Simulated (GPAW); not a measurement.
## AlSn3P (model structure): what the settings do to the optical spectrum

Settings are changed, step by step, from a base run on AlSn3P (model structure). The cell was made here by substitution or stacking, whether or not such a phase is known. It was built so: All N replaced by P and Ti replaced by Sn in the Pm-3m structure of Ti3AlN. The cell given below was relaxed beforehand with the unnamed code.

Method: DFT, RPBE, plane-wave PAW (GPAW data sets), scalar-relativistic, RPA, optical limit, in GPAW 26.7.0.

### 1. The structure

Symmetry: Pm-3m, No. 221, cubic system. The conventional cell has a = 5.271 Å, b = 5.271 Å, c = 5.271 Å, α = 90.00°, β = 90.00°, γ = 90.00°. Sn has 2 P at 2.64 Å nearest. Nearest to P lie 6 Sn at 2.64 Å. Nearest to Al lie 12 Sn at 3.73 Å. All N replaced by P and Ti replaced by Sn in the Pm-3m structure of Ti3AlN. Farther neighbours are not listed.

Structure file:

```cif
data_structure
_symmetry_space_group_name_H-M 'P 1'
_symmetry_Int_Tables_number 1
_cell_length_a 5.2709
_cell_length_b 5.2709
_cell_length_c 5.2709
_cell_angle_alpha 90.000
_cell_angle_beta 90.000
_cell_angle_gamma 90.000
_cell_volume 146.43
loop_
_atom_site_label
_atom_site_type_symbol
_atom_site_fract_x
_atom_site_fract_y
_atom_site_fract_z
_atom_site_occupancy
Sn1 Sn 0.00000 0.50000 0.50000 1
Sn2 Sn 0.50000 0.50000 0.00000 1
Sn3 Sn 0.50000 0.00000 0.50000 1
P4 P 0.50000 0.50000 0.50000 1
Al5 Al 0.00000 0.00000 0.00000 1
```

### 2. Bands for the response

At the fixed density, many empty bands are solved on the mesh of the response, since the spectrum sums over them.

This step: DFT, RPBE, plane-wave PAW (GPAW data sets), scalar-relativistic, bands at fixed density (GPAW 26.7.0).

File nscf.py:

```python
from ase.dft.bandgap import bandgap
from gpaw import GPAW, FermiDirac

calc = GPAW('gs.gpw').fixed_density(kpts={'size': (6, 6, 6), 'gamma': True}, nbands=60, convergence={'bands': 54},
                                    occupations=FermiDirac(0.05), txt='nscf.txt')
print('gap (eV)', bandgap(calc, output=None)[0])
print('direct gap (eV)', bandgap(calc, direct=True, output=None)[0])
calc.write('full.gpw', mode='all')
```

Command:

```console
$ OMP_NUM_THREADS=1 python nscf.py
```

Numbers of over 12 decimals in the logs are rounded to 6 here.

The program printed:

```text
Diagonalizing LCAO Hamiltonian
Converting LCAO to pw mode
convergence criteria:
- Maximum integral of absolute [eigenst]ate change: 4e-08 eV^2 / valence electron
maximum number of iterations: 150

SCF iterations
|iter     |      energy | eigst |  dens |
|iter:   1||             | +2.90 |       |
|iter:   2||             | +1.75 |       |
|iter:   3||             | +0.84 |       |
[...]
|iter:  16||             | -6.99 |       |
|iter:  17||             | -7.31 |       |
|iter:  18||             | -7.62c|       |
SCF steps: 18
  __  _  _
 | _ |_)|_||  |
 |__||  | ||/\| - 26.7.0

Versions:
  Python: 3.12.14
  ASE:    3.29.0
  Numpy:  2.5.5
  Scipy:  1.18.1
  Libxc:  7.0.0

Input parameters:
  mode=PW(ecut=400.0),
  convergence={'bands': 54},
  gpts=array([25, 25, 25]),
  kpts=MonkhorstPack(size=(6, 6, 6), gamma=True),
  maxiter=150,
  nbands=60,
  occupations=Occupations(name='fermi-dirac', width=0.05, fixmagmom=False),
  parallel={},
  xc=XC(name='RPBE')

--- standard output ---
gap (eV) 0.0
direct gap (eV) 0.0
```

The job ended after 63 s (1 thread of Arm Neoverse V2, shared host; peak memory 0.23 GiB).

### 3. Dielectric function, RPA

Transitions between filled and empty bands, summed over the zone, give the optical response, so mesh, band count and broadening shape it.

The induced potential is part of this response.

This step: DFT, RPBE, plane-wave PAW (GPAW data sets), scalar-relativistic, RPA, optical limit (GPAW 26.7.0).

File df.py:

```python
from gpaw.response.df import DielectricFunction

df = DielectricFunction('full.gpw', frequencies={'type': 'nonlinear', 'domega0': 0.03, 'omega2': 8},
                        ecut=80,
                        eta=0.1,
                        nbands=54,
                        rate=0.2,
                        txt='df.txt')
for direction in ['x']:
    df.get_dielectric_function(xc='RPA', direction=direction, filename=f'df_{direction}.csv')
```

Command:

```console
$ OMP_NUM_THREADS=1 python df.py
```

The program printed:

```text
Using integrator: PointIntegrator
NonLinearFrequencyDescriptor(from 0.000 to 38.846 eV, 431 points)
Nonperiodic BCs:  [False False False]
Using integrator: PointIntegrator
NonLinearFrequencyDescriptor(from 0.000 to 38.846 eV, 431 points)
Nonperiodic BCs:  [False False False]
Using integrator: PointIntegrator

Calculating chi0 body with:
    Ground state adapter containing:
    Number of spins: 1
    Number of kpoints: 216
    Number of irreducible kpoints: 20
    Number of completely occupied states: 23
    Number of partially occupied states: 28

[...]
Integral kind: spectral function wings

Calculating drude chi0 with:
    Number of frequency points:431
    Plasma frequency decay rate: 0.2 eV

    Ground state adapter containing:
    Number of spins: 1
    Number of kpoints: 216
    Number of irreducible kpoints: 20
    Number of completely occupied states: 23
    Number of partially occupied states: 28

Symmetries of q_c:
    Direct symmetries (Uq -> q): 48
    Indirect symmetries (TUq -> q): 0
In total 48 allowed symmetries.

20 groups of equivalent kpoints. 90.740741% reduction.

Integral kind: intraband
Plasma frequency:
[[5.94+0.j 0.  +0.j 0.  +0.j]
 [0.  +0.j 5.94+0.j 0.  +0.j]
 [0.  +0.j 0.  +0.j 5.94+0.j]]
```

It took 23 s on 1 thread; peak memory 1.5 GiB.

Sum at mesh points, not converged in k. The Im ε, E ∥ x by photon energy; read off at these points:

| photon energy (eV) | Im ε, E ∥ x |
| --- | --- |
| 1.0 | 73.4 |
| 1.5 | 24.4 |
| 2.0 | 13.9 |
| 2.5 | 4.67 |
| 3.0 | 3.59 |
| 3.5 | 2.21 |
| 4.0 | 2.45 |
| 4.5 | 2.63 |
| 5.0 | 3.04 |
| 5.5 | 2.87 |
| 6.0 | 1.41 |
| 6.5 | 0.909 |
| 7.0 | 1.00 |
| 7.5 | 0.753 |
| 8.0 | 0.910 |
| 8.5 | 0.708 |
| 9.0 | 0.764 |
| 9.5 | 0.744 |
| 10.0 | 0.520 |
| 10.5 | 0.608 |
| 11.0 | 0.410 |
| 11.5 | 0.360 |
| 12.0 | 0.385 |
| 12.5 | 0.396 |
| 13.0 | 0.326 |
| 13.5 | 0.282 |

The Im ε, E ∥ x has a distinct peak at 1.01 eV. 

### 4. Carrier damping, 0.01 eV

The Drude term's damping is changed.

Edit df.py of step 3 so:

```diff
@@ -6,3 +6,3 @@
                         nbands=54,
-                        rate=0.2,
+                        rate=0.01,
                         txt='df.txt')
```

Command:

```console
$ OMP_NUM_THREADS=1 python df.py
```

The program printed:

```text
Using integrator: PointIntegrator
NonLinearFrequencyDescriptor(from 0.000 to 38.846 eV, 431 points)
Nonperiodic BCs:  [False False False]
Using integrator: PointIntegrator
NonLinearFrequencyDescriptor(from 0.000 to 38.846 eV, 431 points)
Nonperiodic BCs:  [False False False]
Using integrator: PointIntegrator

Calculating chi0 body with:
    Ground state adapter containing:
    Number of spins: 1
    Number of kpoints: 216
    Number of irreducible kpoints: 20
    Number of completely occupied states: 23
    Number of partially occupied states: 28

[...]
Integral kind: spectral function wings

Calculating drude chi0 with:
    Number of frequency points:431
    Plasma frequency decay rate: 0.01 eV

    Ground state adapter containing:
    Number of spins: 1
    Number of kpoints: 216
    Number of irreducible kpoints: 20
    Number of completely occupied states: 23
    Number of partially occupied states: 28

Symmetries of q_c:
    Direct symmetries (Uq -> q): 48
    Indirect symmetries (TUq -> q): 0
In total 48 allowed symmetries.

20 groups of equivalent kpoints. 90.740741% reduction.

Integral kind: intraband
Plasma frequency:
[[5.94+0.j 0.  +0.j 0.  +0.j]
 [0.  +0.j 5.94+0.j 0.  +0.j]
 [0.  +0.j 0.  +0.j 5.94+0.j]]
```

It took 23 s on 1 thread; peak memory 1.5 GiB.

The Im ε has structure finer than the step of the table below, so its rows give means over 0.5 eV, whole bins alone (the curve runs from 0.619 to 13.5 eV). Peaks (eV: height): carrier damping, 0.01 eV 1.01: 62.0.

The runs together. Im ε against photon energy; means over each step:

| photon energy (eV) | base run | carrier damping, 0.01 eV |
| --- | --- | --- |
| 1.0 | 62.9 | 49.0 |
| 1.5 | 24.6 | 20.5 |
| 2.0 | 14.4 | 12.7 |
| 2.5 | 4.90 | 4.03 |
| 3.0 | 3.25 | 2.75 |
| 3.5 | 2.28 | 1.97 |
| 4.0 | 2.65 | 2.44 |
| 4.5 | 2.78 | 2.63 |
| 5.0 | 2.98 | 2.88 |
| 5.5 | 2.69 | 2.61 |
| 6.0 | 1.50 | 1.44 |
| 6.5 | 0.903 | 0.854 |
| 7.0 | 0.951 | 0.912 |
| 7.5 | 0.843 | 0.811 |
| 8.0 | 0.888 | 0.862 |
| 8.5 | 0.756 | 0.734 |
| 9.0 | 0.760 | 0.742 |
| 9.5 | 0.736 | 0.720 |
| 10.0 | 0.534 | 0.521 |
| 10.5 | 0.580 | 0.568 |
| 11.0 | 0.445 | 0.435 |
| 11.5 | 0.379 | 0.370 |
| 12.0 | 0.387 | 0.380 |
| 12.5 | 0.380 | 0.373 |
| 13.0 | 0.320 | 0.313 |

### 5. Another setting tried

In this try the input is made faulty on purpose, to show what that does.

Edit df.py of step 4 so:

```diff
@@ -6,3 +6,4 @@
                         nbands=54,
-                        rate=0.01,
+                        rate=0.2,
+                        intraband=False,
                         txt='df.txt')
```

Command:

```console
$ OMP_NUM_THREADS=1 python df.py
```

The program printed:

```text
Using integrator: PointIntegrator
NonLinearFrequencyDescriptor(from 0.000 to 38.846 eV, 431 points)
Nonperiodic BCs:  [False False False]
Using integrator: PointIntegrator
NonLinearFrequencyDescriptor(from 0.000 to 38.846 eV, 431 points)
Nonperiodic BCs:  [False False False]

Calculating chi0 body with:
    Ground state adapter containing:
    Number of spins: 1
    Number of kpoints: 216
    Number of irreducible kpoints: 20
    Number of completely occupied states: 23
    Number of partially occupied states: 28

    Linear response parametrization:
    q_c: [0.0, 0.0, 0.0]
    Number of frequency points: 431
    Planewave cutoff: 80.0
    Number of bands: 54
    Number of planewaves: 251
    Broadening (eta): 0.1

Integrating chi0 body.

Symmetries of q_c:
    Direct symmetries (Uq -> q): 48
    Indirect symmetries (TUq -> q): 0
In total 48 allowed symmetries.

20 groups of equivalent kpoints. 90.740741% reduction.

Integral kind: spectral function

Calculating chi0 optical extensions with:
    Ground state adapter containing:
    Number of spins: 1
    Number of kpoints: 216
    Number of irreducible kpoints: 20
    Number of completely occupied states: 23
    Number of partially occupied states: 28

    Linear response parametrization:
    Number of frequency points: 431
    Planewave cutoff: 80.0
    Number of bands: 54
    Number of planewaves: 251
    Broadening (eta): 0.1
Integrating chi0 head and wings.

Symmetries of q_c:
    Direct symmetries (Uq -> q): 48
    Indirect symmetries (TUq -> q): 0
In total 48 allowed symmetries.

20 groups of equivalent kpoints. 90.740741% reduction.

Integral kind: spectral function wings
```

Wall time 23 s (1 thread); peak memory 1.5 GiB.

The run finished. A setting was moved off its sound value on purpose, so it serves as a test and not as the result.

The fault put into the input: the carriers' term left out of a metal.

The base run's input doesn't have this fault.

The Im ε has structure finer than the step of the table below, so its rows give means over 0.5 eV, whole bins alone (the curve runs from 0.619 to 13.5 eV). Peaks (eV: height): this run 1.01: 61.3.

The runs together. The Im ε by photon energy; means over each step:

| photon energy (eV) | sound run | this run |
| --- | --- | --- |
| 1.0 | 62.9 | 48.2 |
| 1.5 | 24.6 | 20.3 |
| 2.0 | 14.4 | 12.6 |
| 2.5 | 4.90 | 3.99 |
| 3.0 | 3.25 | 2.72 |
| 3.5 | 2.28 | 1.95 |
| 4.0 | 2.65 | 2.43 |
| 4.5 | 2.78 | 2.63 |
| 5.0 | 2.98 | 2.87 |
| 5.5 | 2.69 | 2.61 |
| 6.0 | 1.50 | 1.43 |
| 6.5 | 0.903 | 0.852 |
| 7.0 | 0.951 | 0.910 |
| 7.5 | 0.843 | 0.809 |
| 8.0 | 0.888 | 0.861 |
| 8.5 | 0.756 | 0.733 |
| 9.0 | 0.760 | 0.741 |
| 9.5 | 0.736 | 0.719 |
| 10.0 | 0.534 | 0.520 |
| 10.5 | 0.580 | 0.568 |
| 11.0 | 0.445 | 0.434 |
| 11.5 | 0.379 | 0.369 |
| 12.0 | 0.387 | 0.379 |
| 12.5 | 0.380 | 0.372 |
| 13.0 | 0.320 | 0.313 |

### 6. ALDA kernel

ALDA on top of RPA lets exchange and correlation respond too.

This step: DFT, RPBE, plane-wave PAW (GPAW data sets), scalar-relativistic, linear-response TDDFT with the ALDA kernel, optical limit (GPAW 26.7.0).

Edit df.py of step 5 so:

```diff
@@ -7,5 +7,4 @@
                         rate=0.2,
-                        intraband=False,
                         txt='df.txt')
 for direction in ['x']:
-    df.get_dielectric_function(xc='RPA', direction=direction, filename=f'df_{direction}.csv')
+    df.get_dielectric_function(xc='ALDA', direction=direction, filename=f'df_{direction}.csv')
```

Command:

```console
$ OMP_NUM_THREADS=1 python df.py
```

The program printed:

```text
Using integrator: PointIntegrator
NonLinearFrequencyDescriptor(from 0.000 to 38.846 eV, 431 points)
Nonperiodic BCs:  [False False False]
Using integrator: PointIntegrator
NonLinearFrequencyDescriptor(from 0.000 to 38.846 eV, 431 points)
Nonperiodic BCs:  [False False False]
Using integrator: PointIntegrator

Calculating chi0 body with:
    Ground state adapter containing:
    Number of spins: 1
    Number of kpoints: 216
    Number of irreducible kpoints: 20
    Number of completely occupied states: 23
    Number of partially occupied states: 28

[...]
Integral kind: spectral function wings

Calculating drude chi0 with:
    Number of frequency points:431
    Plasma frequency decay rate: 0.2 eV

    Ground state adapter containing:
    Number of spins: 1
    Number of kpoints: 216
    Number of irreducible kpoints: 20
    Number of completely occupied states: 23
    Number of partially occupied states: 28

Symmetries of q_c:
    Direct symmetries (Uq -> q): 48
    Indirect symmetries (TUq -> q): 0
In total 48 allowed symmetries.

20 groups of equivalent kpoints. 90.740741% reduction.

Integral kind: intraband
Plasma frequency:
[[5.94+0.j 0.  +0.j 0.  +0.j]
 [0.  +0.j 5.94+0.j 0.  +0.j]
 [0.  +0.j 0.  +0.j 5.94+0.j]]
```

It took 42 s on 1 thread; peak memory 2.9 GiB.

The runs together. The Im ε by photon energy; read off at these points:

| photon energy (eV) | base run | ALDA kernel |
| --- | --- | --- |
| 1.0 | 73.4 | 74.3 |
| 1.5 | 24.4 | 24.4 |
| 2.0 | 13.9 | 13.9 |
| 2.5 | 4.67 | 4.68 |
| 3.0 | 3.59 | 3.68 |
| 3.5 | 2.21 | 2.29 |
| 4.0 | 2.45 | 2.55 |
| 4.5 | 2.63 | 2.75 |
| 5.0 | 3.04 | 3.23 |
| 5.5 | 2.87 | 2.92 |
| 6.0 | 1.41 | 1.41 |
| 6.5 | 0.909 | 0.950 |
| 7.0 | 1.00 | 1.06 |
| 7.5 | 0.753 | 0.808 |
| 8.0 | 0.910 | 0.964 |
| 8.5 | 0.708 | 0.743 |
| 9.0 | 0.764 | 0.800 |
| 9.5 | 0.744 | 0.765 |
| 10.0 | 0.520 | 0.540 |
| 10.5 | 0.608 | 0.626 |
| 11.0 | 0.410 | 0.419 |
| 11.5 | 0.360 | 0.372 |
| 12.0 | 0.385 | 0.404 |
| 12.5 | 0.396 | 0.362 |
| 13.0 | 0.326 | 0.329 |
| 13.5 | 0.282 | 0.290 |

The Im ε (base run) has a distinct peak at 1.01 eV. 

### 7. Coarser mesh, 4×4×4

The spectrum is a sum over the zone, so the mesh is the first thing to converge.

This step: DFT, RPBE, plane-wave PAW (GPAW data sets), scalar-relativistic, bands at fixed density (GPAW 26.7.0).

Edit nscf.py of step 2 so:

```diff
@@ -3,3 +3,3 @@
 
-calc = GPAW('gs.gpw').fixed_density(kpts={'size': (6, 6, 6), 'gamma': True}, nbands=60, convergence={'bands': 54},
+calc = GPAW('gs.gpw').fixed_density(kpts={'size': (4, 4, 4), 'gamma': True}, nbands=60, convergence={'bands': 54},
                                     occupations=FermiDirac(0.05), txt='nscf.txt')
```

Command:

```console
$ OMP_NUM_THREADS=1 python nscf.py
```

The program printed:

```text
Diagonalizing LCAO Hamiltonian
Converting LCAO to pw mode
convergence criteria:
- Maximum integral of absolute [eigenst]ate change: 4e-08 eV^2 / valence electron
maximum number of iterations: 150

SCF iterations
|iter     |      energy | eigst |  dens |
|iter:   1||             | +2.90 |       |
|iter:   2||             | +1.75 |       |
|iter:   3||             | +0.84 |       |
[...]
|iter:  15||             | -6.89 |       |
|iter:  16||             | -7.19 |       |
|iter:  17||             | -7.53c|       |
SCF steps: 17
  __  _  _
 | _ |_)|_||  |
 |__||  | ||/\| - 26.7.0

Versions:
  Python: 3.12.14
  ASE:    3.29.0
  Numpy:  2.5.5
  Scipy:  1.18.1
  Libxc:  7.0.0

Input parameters:
  mode=PW(ecut=400.0),
  convergence={'bands': 54},
  gpts=array([25, 25, 25]),
  kpts=MonkhorstPack(size=(4, 4, 4), gamma=True),
  maxiter=150,
  nbands=60,
  occupations=Occupations(name='fermi-dirac', width=0.05, fixmagmom=False),
  parallel={},
  xc=XC(name='RPBE')

--- standard output ---
gap (eV) 0.0
direct gap (eV) 0.0
```

It took 31 s on 1 thread; peak memory 0.2 GiB.

### 8. Dielectric function on the coarser mesh, 4×4×4

This step: DFT, RPBE, plane-wave PAW (GPAW data sets), scalar-relativistic, RPA, optical limit (GPAW 26.7.0).

Edit df.py of step 6 so:

```diff
@@ -9,2 +9,2 @@
 for direction in ['x']:
-    df.get_dielectric_function(xc='ALDA', direction=direction, filename=f'df_{direction}.csv')
+    df.get_dielectric_function(xc='RPA', direction=direction, filename=f'df_{direction}.csv')
```

Command:

```console
$ OMP_NUM_THREADS=1 python df.py
```

The program printed:

```text
Using integrator: PointIntegrator
NonLinearFrequencyDescriptor(from 0.000 to 38.846 eV, 431 points)
Nonperiodic BCs:  [False False False]
Using integrator: PointIntegrator
NonLinearFrequencyDescriptor(from 0.000 to 38.846 eV, 431 points)
Nonperiodic BCs:  [False False False]
Using integrator: PointIntegrator

Calculating chi0 body with:
    Ground state adapter containing:
    Number of spins: 1
    Number of kpoints: 64
    Number of irreducible kpoints: 10
    Number of completely occupied states: 23
    Number of partially occupied states: 28

[...]
Integral kind: spectral function wings

Calculating drude chi0 with:
    Number of frequency points:431
    Plasma frequency decay rate: 0.2 eV

    Ground state adapter containing:
    Number of spins: 1
    Number of kpoints: 64
    Number of irreducible kpoints: 10
    Number of completely occupied states: 23
    Number of partially occupied states: 28

Symmetries of q_c:
    Direct symmetries (Uq -> q): 48
    Indirect symmetries (TUq -> q): 0
In total 48 allowed symmetries.

10 groups of equivalent kpoints. 84.375% reduction.

Integral kind: intraband
Plasma frequency:
[[3.36+0.j 0.  +0.j 0.  +0.j]
 [0.  +0.j 3.36+0.j 0.  +0.j]
 [0.  +0.j 0.  +0.j 3.36+0.j]]
```

It took 18 s on 1 thread; peak memory 1.5 GiB.

The sum runs over mesh points 0.30 Å⁻¹ apart with no interpolation, so peaks are partly noise of the mesh, and the Drude plasma energy, a sum over the Fermi surface, isn't converged.

The Im ε has structure finer than the step of the table below, so its rows give means over 0.25 eV, whole bins alone (the curve runs from 0.619 to 13.5 eV). Peaks (eV: height): dielectric function on the coarser mesh, 4×4×4 0.716: 216.

The runs together. Im ε against photon energy; means over each step:

| photon energy (eV) | base run | dielectric function on the coarser mesh, 4×4×4 |
| --- | --- | --- |
| 0.75 | 79.3 | 175 |
| 1.00 | 67.8 | 85.4 |
| 1.25 | 38.0 | 43.4 |
| 1.50 | 23.9 | 23.6 |
| 1.75 | 20.1 | 15.1 |
| 2.00 | 14.6 | 8.05 |
| 2.25 | 7.06 | 7.00 |
| 2.50 | 4.77 | 4.19 |
| 2.75 | 3.81 | 3.34 |
| 3.00 | 3.45 | 2.94 |
| 3.25 | 2.27 | 2.38 |
| 3.50 | 2.26 | 2.18 |
| 3.75 | 2.50 | 2.07 |
| 4.00 | 2.52 | 2.37 |
| 4.25 | 2.97 | 2.03 |
| 4.50 | 2.64 | 2.79 |
| 4.75 | 2.95 | 2.91 |
| 5.00 | 3.01 | 1.85 |
| 5.25 | 2.82 | 1.62 |
| 5.50 | 2.82 | 1.59 |
| 5.75 | 2.17 | 1.33 |
| 6.00 | 1.45 | 1.45 |
| 6.25 | 1.02 | 1.37 |
| 6.50 | 0.902 | 1.16 |
| 6.75 | 0.899 | 1.18 |
| 7.00 | 0.978 | 1.09 |
| 7.25 | 0.926 | 0.669 |
| 7.50 | 0.796 | 0.813 |
| 7.75 | 0.885 | 0.913 |
| 8.00 | 0.901 | 1.17 |
| 8.25 | 0.848 | 0.910 |
| 8.50 | 0.728 | 0.738 |
| 8.75 | 0.749 | 0.646 |
| 9.00 | 0.761 | 0.692 |
| 9.25 | 0.753 | 0.526 |
| 9.50 | 0.748 | 0.772 |
| 9.75 | 0.640 | 0.725 |
| 10.00 | 0.524 | 0.615 |
| 10.25 | 0.526 | 0.453 |
| 10.50 | 0.598 | 0.413 |
| 10.75 | 0.558 | 0.414 |
| 11.00 | 0.421 | 0.442 |
| 11.25 | 0.400 | 0.447 |
| 11.50 | 0.368 | 0.475 |
| 11.75 | 0.372 | 0.374 |
| 12.00 | 0.384 | 0.357 |
| 12.25 | 0.420 | 0.373 |
| 12.50 | 0.387 | 0.336 |
| 12.75 | 0.319 | 0.234 |
| 13.00 | 0.325 | 0.248 |
| 13.25 | 0.296 | 0.256 |

### 9. What came out

The carriers' damping of 0.2 eV is typed, not computed; it shapes the response at the lowest energies. Spin-orbit coupling is left out although heavy atoms are present. The curves end at 14 eV, about where the summed bands run out. GPAW's carrier term has the form −ωp²/(ω + i·rate)², which damps like twice the rate and fails at low energy, so the curves leave the lowest energies out. In the base run the sum runs over mesh points 0.20 Å⁻¹ apart with no interpolation, so peaks are partly noise of the mesh, and the Drude plasma energy, a sum over the Fermi surface, isn't converged.

[Machine, clock and banner lines and Python warnings are left out of the logs.]

[Logs are printed without paths, hosts, clocks, repeated set-up lines and the standing remarks that a program may print on its own settings, such as how far it seeks lower states.]

[Hosts, paths, dates, database ids (printed as entryN), source tags and the programs' standing remarks are cut or masked in the printed files.]
